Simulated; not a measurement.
# Monolayer T-CdI2: surface electronic structure, part 2 of 3

Aim: the bands that angle-resolved photoemission would see on monolayer T-CdI2, and the vacuum level.

DFT, PBEsol, plane-wave PAW, default files, scalar-relativistic (the session's first sound run).

So far, gap on the k-mesh (eV): step 2 (the crystal that the slab is cut from) 2.24.

### Step 4. Layer-resolved bands, DOS and potential

The main run: bands along the zone's path, the projected DOS and the planar potential.

input.yaml

```yaml
crystal:
  lattice:
    - [4.2887031756, 0.0, 0.0]
    - [-2.1443515878, 3.7141258994, 0.0]
    - [0.0, 0.0, 18.4365180971]
  atoms:
    - { symbol: I, position: [0.3333333333, 0.6666666667, 0.5903658056] }
    - { symbol: Cd, position: [0.6666666667, 0.3333333333, 0.5000395242] }
    - { symbol: I, position: [0.0, 0.0, 0.4096832002] }
kpoints:
  mp_grid: { grid: [6, 6, 1] }
scf:
  occupations: { method: fermi_dirac, width: 0.02 }
  n_extra_bands: 8
hamiltonian:
  xc: pbesol
  pseudopotentials: { kind: paw }
output:
  forces: true
  write_potential: true
  volumetric_format: []
  efg: { contact_densities: true }
  dos:
    projected: true
    de: 0.05
    e_range: [-30, 12]
    method: { smearing: { sigma: 0.12, scheme: gaussian } }
  eigenstates:
    kpoints:
      - [0.33333333, 0.33333333, 0.0]
      - [0.31666667, 0.31666667, 0.0]
      - [0.3, 0.3, 0.0]
      - [0.28333333, 0.28333333, 0.0]
      - [0.26666667, 0.26666667, 0.0]
      - [0.25, 0.25, 0.0]
      # [... 40 more points ...]
      - [0.36666667, 0.26666667, 0.0]
      - [0.35, 0.3, 0.0]
    e_range: [-8.0, 6.0]
    unfold:
      supercell_matrix: [[1, 0, 0], [0, 1, 0], [0, 0, 1]]
      layers:
        axis: 3
        edges: [0.189841, 0.430123, 0.453445, 0.546555, 0.569877, 0.810159]
```

Run with:

```bash
$ dft run input.yaml --threads 2 --pin off --max-ram 4096MiB --backend cpu --events-out ev --progress --plain --runs-dir out
```

It took 36 s on 2 threads of Intel Xeon Platinum 8375C at 2.90GHz (Ice Lake), shared host; peak memory 0.71 GiB; 66 s of CPU time.

Numbers from this step:

```yaml
free_energy: -23050.2858 eV
fermi_energy: -0.6107 eV
share_of_occupied_states_in_no_projected_shell: 0.0095 of the occupied states in the window
ionisation_potential_upper_face: 6.415 eV
ionisation_potential_lower_face: 6.415 eV
```

A(k,E), total over k along the path and E. Zero: valence-band maximum.

Values in eV⁻¹, 12 rows by 16 columns, each cell a mean:
```
1.3 1.1 1.5 2.1 2.3 2.6 3.3 3.1 2.0 1.3 0.9 0.9 0.9 0.9 1.4 1.4
0.0 0.1 0.1 0.1 0.4 0.9 0.8 0.9 0.9 0.8 0.8 0.8 0.9 0.4 0.1 0.0
0.7 0.7 0.7 0.8 0.8 0.5 0.2 0.3 0.8 0.7 0.1 0.1 0.1 0.1 0.2 0.6
0.3 0.3 0.2 0.1 0.1 0.5 0.8 0.7 0.2 0.3 0.8 0.9 0.9 0.8 0.7 0.3
0.0 0.0 0.0 0.0 0.0 0.1 0.1 0.1 0.0 0.0 0.0 0.1 0.1 0.1 0.0 0.0
0.1 0.1 0.1 0.2 0.2 0.6 1.1 0.8 0.6 0.5 0.4 0.3 0.2 0.2 0.1 0.1
1.7 1.7 2.0 2.5 2.9 3.7 3.3 3.5 3.3 2.6 1.9 1.7 1.7 1.7 1.7 1.7
1.1 1.5 1.6 1.7 1.3 0.2 0.1 0.1 0.6 1.3 1.6 1.7 1.7 1.7 1.7 1.1
1.6 1.2 0.8 0.4 0.6 0.6 0.6 0.6 0.6 0.5 0.8 0.9 0.9 0.9 1.1 1.6
0.9 0.9 0.9 0.7 0.4 0.3 0.3 0.3 0.3 0.5 0.8 0.9 0.9 0.9 0.9 0.9
0.0 0.0 0.0 0.0 0.0 0.0 0.0 0.0 0.0 0.0 0.0 0.0 0.0 0.0 0.0 0.0
0.0 0.0 0.0 0.0 0.0 0.0 0.0 0.0 0.0 0.0 0.0 0.0 0.0 0.0 0.0 0.0
```
Columns: k along the path (Å⁻¹) from 0 to 2.31; rows upwards: E (eV) from -6.42 to 6.36.

A(k,E), top over k along the path and E. Zero: valence-band maximum.

Ten even steps from '_' (0.00 eV⁻¹) to '@' (1.65 eV⁻¹), each cell a mean:
```
----::::--====------++######++======::::::::::::....::==----
__________..::====::::______..::..____....______..::..______
__________________::..______..::::::......::::::..__________
______________________::::::..______________________________
____________________________________________________________
::::::::::..............................____________..::::::
________________________..______________....::::::..________
____________________________________________________________
____________________________________________________________
____________________________________________________________
__________________..::------::::::........__________________
====------==++**####%%@@@@@@@@##++======++++++++++++++======
....::::====--::==**==::::::==++****==::....__________......
__..::--....--++--______________::::::--====++++++==--::..__
**++----==--::____________________..::::____________::--++**
..::::....______________________________::::::::::::::::::..
________........::::............::::....____________________
..........______________________________....................
____________________________________________________________
____________________________________________________________
____________________________________________________________
____________________________________________________________
```
Columns: k along the path (Å⁻¹) from 0 to 2.31; rows upwards: E (eV) from -6.42 to 6.36.

A(k,E), middle over k along the path and E. Zero: valence-band maximum.

Values in eV⁻¹, 12 rows by 16 columns, each cell a mean:
```
0.54 0.42 0.53 0.60 0.56 0.65 0.85 0.80 0.42 0.27 0.24 0.24 0.23 0.25 0.53 0.59
0.02 0.02 0.02 0.03 0.12 0.23 0.20 0.22 0.24 0.22 0.20 0.20 0.20 0.09 0.02 0.02
0.24 0.24 0.28 0.32 0.31 0.16 0.06 0.08 0.27 0.26 0.05 0.02 0.02 0.02 0.09 0.23
0.10 0.10 0.07 0.04 0.03 0.16 0.29 0.25 0.07 0.10 0.32 0.33 0.34 0.32 0.24 0.11
0.01 0.01 0.01 0.01 0.01 0.01 0.01 0.01 0.01 0.01 0.01 0.02 0.02 0.02 0.01 0.01
0.02 0.03 0.03 0.03 0.04 0.09 0.15 0.12 0.08 0.06 0.05 0.04 0.04 0.03 0.03 0.02
0.38 0.36 0.37 0.42 0.49 0.62 0.53 0.57 0.56 0.48 0.37 0.33 0.33 0.33 0.35 0.38
0.18 0.33 0.40 0.41 0.28 0.04 0.02 0.03 0.13 0.28 0.32 0.38 0.40 0.42 0.38 0.19
0.44 0.29 0.18 0.11 0.24 0.26 0.26 0.26 0.25 0.17 0.22 0.22 0.21 0.21 0.26 0.43
0.33 0.31 0.31 0.26 0.14 0.11 0.11 0.11 0.12 0.21 0.30 0.31 0.31 0.31 0.32 0.33
0.01 0.01 0.01 0.01 0.01 0.01 0.01 0.01 0.01 0.01 0.01 0.01 0.01 0.01 0.01 0.01
0.00 0.00 0.00 0.00 0.00 0.00 0.00 0.00 0.00 0.00 0.00 0.00 0.00 0.00 0.00 0.00
```
Columns: k along the path (Å⁻¹) from 0 to 2.31; rows upwards: E (eV) from -6.42 to 6.36.

Peaks of A(k,E) at the labelled points: for each region the eleven nearest the zero at most, each over 6 % of that point's highest, and the highest may be left out; weight and spread sum the levels within three half widths or 0.3 eV, so near peaks share levels. Peaks of the spectral function, the first 40 of 63 rows:

```csv
point,weight on,E (eV),A (1/eV),weight near the peak,rms spread of levels (eV)
K,total,-3.72,3.994,1,0
K,total,-2.32,8.078,2,0
K,total,-1.94,4.352,1,0
K,total,-0.48,7.987,2,0
K,total,3.26,3.932,1,0
K,total,6.34,7.904,2,0
K,top,-3.72,0.843,0.21,0
K,top,-2.32,2.236,0.55,0
K,top,-1.94,1.505,0.352,0
K,top,-0.48,2.524,0.632,0
K,top,3.26,1.04,0.265,0
K,top,6.34,1.942,0.492,0
K,middle,-3.72,1.466,0.368,0
K,middle,-2.32,2.313,0.581,0
K,middle,-1.94,0.488,0.095,0
K,middle,-0.48,1.768,0.443,0
K,middle,3.26,1.453,0.37,0
K,middle,6.34,3.265,0.826,0
Γ,total,-3.18,3.994,1,0
Γ,total,-0.68,4.45,1,0
Γ,total,-0.3,8.599,4,0.148
Γ,total,-0.02,8.53,4,0.148
Γ,total,2.88,4.015,1,0
Γ,total,4.38,4.024,1,0
Γ,total,6.16,12.73,4,0.048
Γ,top,-3.18,0.949,0.237,0
Γ,top,-0.68,1.335,0.295,0
Γ,top,-0.3,2.962,1.376,0.148
Γ,top,-0.02,2.916,1.376,0.148
Γ,top,2.88,0.875,0.217,0
Γ,top,4.38,1.066,0.265,0
Γ,top,6.14,2.917,0.922,0.046
Γ,middle,-3.18,1.664,0.418,0
Γ,middle,-0.68,1.021,0.241,0
Γ,middle,-0.3,1.071,0.526,0.148
Γ,middle,-0.02,1.211,0.526,0.148
Γ,middle,2.88,1.395,0.349,0
Γ,middle,4.38,0.944,0.234,0
Γ,middle,6.18,4.081,1.069,0.026
M,total,-3.8,3.959,1,0
```

The DOS has structure finer than the step of the table below, so its rows give means over 1 eV, whole bins alone (the curve runs from -13.7 to 7.35 eV). Peaks (eV: height): total -11.3: 12.3, -7.2: 31.0, -0.5: 8.36, 7.1: 9.41; I 5p -2.5: 2.97, -1.8: 4.28, -1.3: 5.75, -0.5: 8.07; Cd 4d -7.2: 30.4; I 5s -11.3: 11.8; Cd 5s -3.7: 1.35, 2.6: 0.401, 3.1: 1.76, 3.4: 1.46.

* holds the states left over by the projection beside any projected weight of its own. DOS against E, zero at the valence-band maximum; means over each step; values in states/eV/cell:

```csv
E (eV),total,I 5p,Cd 4d,I 5s,Cd 5s,Cd 5p*
-13,0,0,0,0,0,0
-12,1.08,0.00989,0.00871,0.969,0.0944,0.00126
-11,2.92,0.0115,0.0877,2.78,0.0289,0.00517
-10,0,0,0,0,0,0
-9,0,0,0,0,0,0
-8,0.459,0.0131,0.444,0.00144,1.4e-4,4.8e-4
-7,9.54,0.156,9.28,0.0896,0.00485,0.00663
-6,0,0,0,0,0,0
-5,0,0,0,0,0,0
-4,1.13,0.661,0.0139,0.0271,0.419,0.00700
-3,1.60,1.23,0.0131,0.0647,0.267,0.0323
-2,2.35,2.22,0.0217,0.00583,0.00873,0.0886
-1,3.84,3.68,0.0454,0.00603,0.00967,0.0957
0,3.08,2.99,0.0743,7.2e-4,0.00163,0.0162
1,0,0,0,0,0,0
2,0.0595,0.0210,1.1e-4,5.1e-4,0.0325,0.00533
3,1.81,0.682,0.00160,0.0356,0.923,0.166
4,0.179,0.0507,8.7e-5,0.00446,0.0659,0.0583
5,0.842,0.0209,5.2e-5,0.00275,0.0227,0.795
6,3.87,0.0920,5.1e-4,0.00298,0.0284,3.74
```

Sums over each group's atoms; a table of it gives point samples, which can step over narrow peaks. Table of DOS of the group by E, zero at the valence-band maximum; values in states/eV:

```csv
E (eV),layer 2: Cd 4d,layer 3: I 5p,layer 1: I 5p,layer 3: I 5s,layer 1: I 5s,layer 2: Cd 5s
-13,0,0,0,0,0,0
-12,4.1e-4,0.00262,0.00263,0.251,0.253,0.0851
-11,0.0185,7.2e-4,7.1e-4,0.250,0.244,9.7e-4
-10,0,0,0,0,0,0
-9,0,0,0,0,0,0
-8,0,0,0,0,0,0
-7,7.98,0.0534,0.0534,0.0692,0.0693,0.00535
-6,0,0,0,0,0,0
-5,0,0,0,0,0,0
-4,0.00760,0.134,0.134,0.00348,0.00348,0.169
-3,0.00675,0.298,0.298,0.0219,0.0219,0.137
-2,0.0235,1.14,1.14,0.00239,0.00238,0.0111
-1,0.00745,0.626,0.628,7.7e-4,7.7e-4,0.00297
0,0.0719,1.31,1.30,5.5e-5,5.6e-5,1.8e-4
1,0,0,0,0,0,0
2,0,0,0,0,0,7.8e-6
3,0.00231,0.467,0.467,0.0166,0.0166,1.26
4,0,0,0,0,0,0
5,6.4e-5,0.0167,0.0166,0.00235,0.00235,0.0328
6,4.2e-4,0.0549,0.0549,0.00280,0.00280,0.0609
7,9.3e-4,0.0608,0.0609,7.4e-4,7.4e-4,0.0225
```

This run's widths, added to any smearing of the DOS itself: Gaussian 0.1 eV, Lorentzian 0.2 eV plus 0.08 an eV of depth. Table of intensity by binding energy, zero at the valence-band maximum; values in % of the maximum within 13 eV:

```csv
binding energy (eV),21.2 eV,40.8 eV,60 eV,1486.7 eV,5950 eV
-1,2.49,0.395,0.346,0.868,2.58
0,49.8,3.51,2.51,12.4,44.1
1,39.6,2.55,1.75,9.74,35.3
2,38.5,2.65,1.87,9.72,34.9
3,17.9,1.92,1.59,5.81,20.4
4,9.70,2.18,2.01,4.58,13.9
5,1.47,3.31,3.29,3.71,5.29
6,0.666,9.98,9.97,10.2,11.2
7,-,76.8,76.8,76.9,77.3
8,-,25.4,25.4,25.6,26.8
9,-,5.42,5.44,6.00,8.70
10,-,2.38,2.45,3.89,11.1
11,-,2.06,2.40,9.18,43.3
12,-,1.30,1.55,6.62,32.1
13,-,0.641,0.698,1.88,7.83
```

Maxima picked by a test of local sharpness, so broad peaks and shoulders can be missing; peaks within 0.45 eV of a curve's cut are left out. Valence peaks, by row:

```csv
photon energy (eV),binding energy (eV),height (% of the maximum within 13 eV),main shell,its share (%)
21.2,3.521,20.64,I 5p,98.83
21.2,2.471,32.84,I 5p,99.2
21.2,1.821,46.5,I 5p,99.22
21.2,1.371,62.11,I 5p,99.35
21.2,0.4709,100,I 5p,98.84
40.8,7.271,100,Cd 4d,99.86
40.8,0.4709,6.502,I 5p,68.6
60,7.271,100,Cd 4d,99.89
60,0.4709,4.489,I 5p,54.48
1487,11.37,12.01,I 5s,84.35
1487,7.271,100,Cd 4d,98.87
1487,3.571,7.634,I 5p,60.11
1487,2.471,8.595,I 5p,85.54
1487,1.371,14.96,I 5p,93.07
1487,0.4709,24.43,I 5p,91.27
5950,11.37,59.26,I 5s,95.8
5950,7.271,100,Cd 4d,94.69
5950,3.521,27.62,I 5p,63.98
5950,2.471,30.52,I 5p,92.41
5950,1.821,41.78,I 5p,95.57
5950,1.371,55.15,I 5p,96.81
5950,0.4709,88.05,I 5p,97.15
```

From the valence-band maximum. Planar mean, electrostatic potential against z:

```csv
z (Å),"planar mean, electrostatic potential (eV)"
0.0,6.42
0.5,6.42
1.0,6.42
1.5,6.42
2.0,6.42
2.5,6.42
3.0,6.42
3.5,6.42
4.0,6.41
4.5,6.41
5.0,6.39
5.5,6.30
6.0,5.90
6.5,4.12
7.0,0.524
7.5,0.343
8.0,-0.925
8.5,-1.22
9.0,-2.04
9.5,-1.89
10.0,-1.24
10.5,-0.766
11.0,0.326
11.5,0.731
12.0,4.49
12.5,5.99
13.0,6.32
13.5,6.39
14.0,6.41
14.5,6.41
15.0,6.41
15.5,6.42
16.0,6.42
16.5,6.42
17.0,6.42
17.5,6.42
18.0,6.42
```

Sums over each group's atoms; left-over states aren't shared out by site. Site centres, by row:

```csv
group,element,shell,occupied states,centre of occupied part (eV),centre up to the window's top (eV)
layer 1,I,5s,1.974,-11.1,-10.92
layer 1,I,5p,5.486,-1.471,-1.059
layer 2,Cd,5s,0.8339,-4.714,-0.1871
layer 2,Cd,4d,9.992,-7.194,-7.19
layer 3,I,5s,1.974,-11.1,-10.92
layer 3,I,5p,5.486,-1.47,-1.058
```

The spectra weight each projected shell by its atomic cross section (Dirac–Hartree–Slater) and angular factor, for unpolarised light with the analyser at 54.7° from the beam. Broadening, on top of any smearing of the DOS itself: a Gaussian of 0.1 eV and a Lorentzian of 0.2 eV plus 0.08 times the binding energy (full widths), Fermi edge at 77 K. Each atom is damped by exp[−depth/(λ cos θ)], θ = 30° from the normal, λ from the universal curve. Curves are cut 10 eV under the photon energy, above any shell that the free atom's threshold puts out of reach, or at the lower edge of the window: 6.1 eV at 21.2 eV, 13.8 eV at 40.8 eV, 13.8 eV at 60 eV, 13.8 eV at 1486.7 eV and 13.8 eV at 5950 eV. A star in tables and legends marks shells that hold the states left over by the projection (0.9 % of the filled ones), a stand-in for orbitals that the files don't project on. Dipole terms alone, which is rough above 3 keV; no background, satellites or final-state effects.

How the area divides among the shells (%):

```csv
shell,21.2 eV,40.8 eV,60 eV,1486.7 eV,5950 eV
I 5s,0.0,0.6,1.2,9.9,26.6
I 5p,99.0,6.0,3.4,21.9,40.3
Cd 5s,0.0,0.1,0.1,0.8,2.1
Cd 4d,0.8,93.3,95.3,67.3,30.9
```

Regions along c: top from 10.5 to 14.9 Å, middle from 8.4 to 10.1 Å.

States with weight above 0.08 nearest the zero at K of the zone, within the window kept, -3.8 to 6.5 eV (levels that the program groups as degenerate share a row):

```csv
E (eV),"weight, total","weight, top","weight, middle"
-3.71,1.00,0.21,0.37
-2.31,1.00,0.39,0.29
-2.31,1.00,0.16,0.29
-1.95,1.00,0.35,0.10
-0.48,1.00,0.28,0.22
-0.48,1.00,0.35,0.22
3.27,1.00,0.27,0.37
6.33,1.00,0.17,0.41
6.33,1.00,0.32,0.41
```

States with weight above 0.08 nearest the zero at Γ of the zone, within the window kept, -3.8 to 6.5 eV (levels that the program groups as degenerate share a row):

```csv
E (eV),"weight, total","weight, top","weight, middle"
-3.18,1.00,0.24,0.42
-0.68,1.00,0.29,0.24
-0.31,2.00,0.69,0.24
-0.01,2.00,0.68,0.28
2.88,1.00,0.22,0.35
4.38,1.00,0.27,0.23
6.07,1.00,0.25,0.05
6.14,1.00,0.35,0.05
6.18,2.00,0.33,0.97
```

States with weight above 0.08 nearest the zero at M of the zone, within the window kept, -3.8 to 6.5 eV (levels that the program groups as degenerate share a row):

```csv
E (eV),"weight, total","weight, top","weight, middle"
-3.81,1.00,0.22,0.36
-2.84,1.00,0.30,0.22
-1.41,1.00,0.30,0.27
-1.39,1.00,0.30,0.20
-0.35,1.00,0.29,0.28
-0.15,1.00,0.37,0.10
2.54,1.00,0.24,0.39
5.12,1.00,0.28,0.24
6.39,1.00,0.30,0.27
```

The largest force component on a free atom is 0.032 eV/Å, a little over the usual target of 0.03 eV/Å.

(Continued in part 3 of 3.)

[Logs are printed without paths, hosts, clocks, repeated set-up lines and the standing remarks that a program may print on its own settings, such as how far it seeks lower states.]

[Hosts, paths, dates, database ids (printed as entryN), source tags and the programs' standing remarks are cut or masked in the printed files.]

[Maps of the electrostatic potential energy from the program leave out the sawtooth potential of an applied field or a dipole correction, so their vacuum need not be flat; work functions include it.]
